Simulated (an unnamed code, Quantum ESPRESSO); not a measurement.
# MgRh (Pm-3m): faulty phonon inputs

Wanted: the program's answer to mistakes in the inputs for MgRh (Pm-3m).

Main program and level: Quantum ESPRESSO 7.5; DFT PBEsol, scalar-relativistic, plane waves, GBRV ultrasoft pseudopotentials.

Most raw output is cut from this account.

### Step 1. The structure

The structure is cubic, space group Pm-3m (No. 221). The conventional cell has a = 3.081 Å, b = 3.081 Å, c = 3.081 Å, α = 90.00°, β = 90.00°, γ = 90.00°. Nearest to Mg lie 8 Rh at 2.67 Å. Nearest to Rh lie 8 Mg at 2.67 Å. Farther neighbours are not listed.

Structure file:

```cif
data_structure
_symmetry_space_group_name_H-M 'Pm-3m'
_symmetry_Int_Tables_number 221
_cell_length_a 3.0813
_cell_length_b 3.0813
_cell_length_c 3.0813
_cell_angle_alpha 90.000
_cell_angle_beta 90.000
_cell_angle_gamma 90.000
_cell_volume 29.26
loop_
_atom_site_label
_atom_site_type_symbol
_atom_site_symmetry_multiplicity
_atom_site_Wyckoff_symbol
_atom_site_fract_x
_atom_site_fract_y
_atom_site_fract_z
_atom_site_occupancy
Mg1 Mg 1 a 0.00000 0.00000 0.00000 1
Rh1 Rh 1 b 0.50000 0.50000 0.50000 1
```

### Step 2. Self-consistent run for the response

Perturbation theory inherits every error of the wavefunctions, so the threshold is set near the limit of the arithmetic. Occupations are smeared.

Contents of scf.in:

```
&control
   calculation = 'scf'
   prefix = 'x'
   outdir = './tmp'
   pseudo_dir = './pseudo'
   tprnfor = .true.
   tstress = .true.
/
&system
   ibrav = 1
   celldm(1) = 5.82280671
   nat = 2
   ntyp = 2
   ecutwfc = 45.0
   ecutrho = 270.0
   occupations = 'smearing'
   smearing = 'mv'
   degauss = 0.02
/
&electrons
   conv_thr = 1.0d-12
   mixing_beta = 0.7
   electron_maxstep = 100
/
ATOMIC_SPECIES
 Mg     24.3050  Mg.upf
 Rh    102.9055  Rh.upf
ATOMIC_POSITIONS crystal
 Mg     0.000000000   0.000000000   0.000000000
 Rh     0.500000000   0.500000000   0.500000000
K_POINTS automatic
 12 12 12 0 0 0
```

Started as:

```bash
OMP_NUM_THREADS=1 mpirun -n 4 pw.x -nk 4 -in scf.in > scf.out
```

Wall time 5.5 s (4 MPI ranks of Arm Neoverse V2, shared host).

Read from the output:

```
volume per atom   : 14.63 Å³
pressure          : -0.1890 GPa
gap on the k-mesh : 0 eV
```

The cell stands at -0.19 GPa, close enough for phonons.

### Step 3. Linear response at Γ

At q = 0 one unit cell holds all displacements; symmetry groups them into irreducible representations that are solved one by one. With smeared occupations no response to a homogeneous field can be asked.

Contents of ph.in:

```
phonons
&inputph
   prefix = 'x'
   outdir = './tmp'
   fildyn = 'g.dyn'
   tr2_ph = 1.0d-18
   alpha_mix(1) = 0.4
   nmix_ph = 8
/
0.000000000 0.000000000 0.000000000
```

Started as:

```bash
OMP_NUM_THREADS=1 mpirun -n 4 ph.x -nk 4 -in ph.in > ph.out
```

Run time: 76 s. Hardware: 4 MPI ranks.

This step gave:

| Item | Value |
| --- | --- |
| largest acoustic frequency at the zone centre before the sum rule | -14.48 cm⁻¹ |
| highest optical zone-centre mode (no LO-TO term) | 285.8 cm⁻¹ |
| lowest optical zone-centre mode | 285.8 cm⁻¹ |

The acoustic modes at Γ come out as far as 14.5 cm⁻¹ from zero, where they should vanish, a sizeable error of basis and grid or of the response kernel of this functional.

### Step 4. Linear response at Γ: a field response of a metal

A fault is put into the input on purpose.

It starts from a fresh copy of the ground state of step 2.

Edit ph.in of step 3 so:

```diff
@@ -4,4 +4,5 @@
    outdir = './tmp'
-   fildyn = 'g.dyn'
+   fildyn = 'b.dyn'
    tr2_ph = 1.0d-18
+   epsil = .true.
    alpha_mix(1) = 0.4
```

Wall time 1 s (4 MPI ranks).

The program refused the input: “Error in routine phq_readin (1): no elec. field with metals”.

The fault: a field response of a metal.

A metal screens a static field, so ε∞ and Born charges aren't defined; the key has to go.

### Step 5. Results

```
A field response of a metal (ph.x) : refused: Error in routine phq_readin (1): no elec. field with metals
```

In words: An error message ends the chain for a field response of a metal.

[Host names and launcher messages were left out of these logs when they were recorded.]

[Logs are printed without paths, hosts, clocks, repeated set-up lines and the standing remarks that a program may print on its own settings, such as how far it seeks lower states.]

[Hosts, paths, dates, database ids (printed as entryN), source tags and the programs' standing remarks are cut or masked in the printed files.]
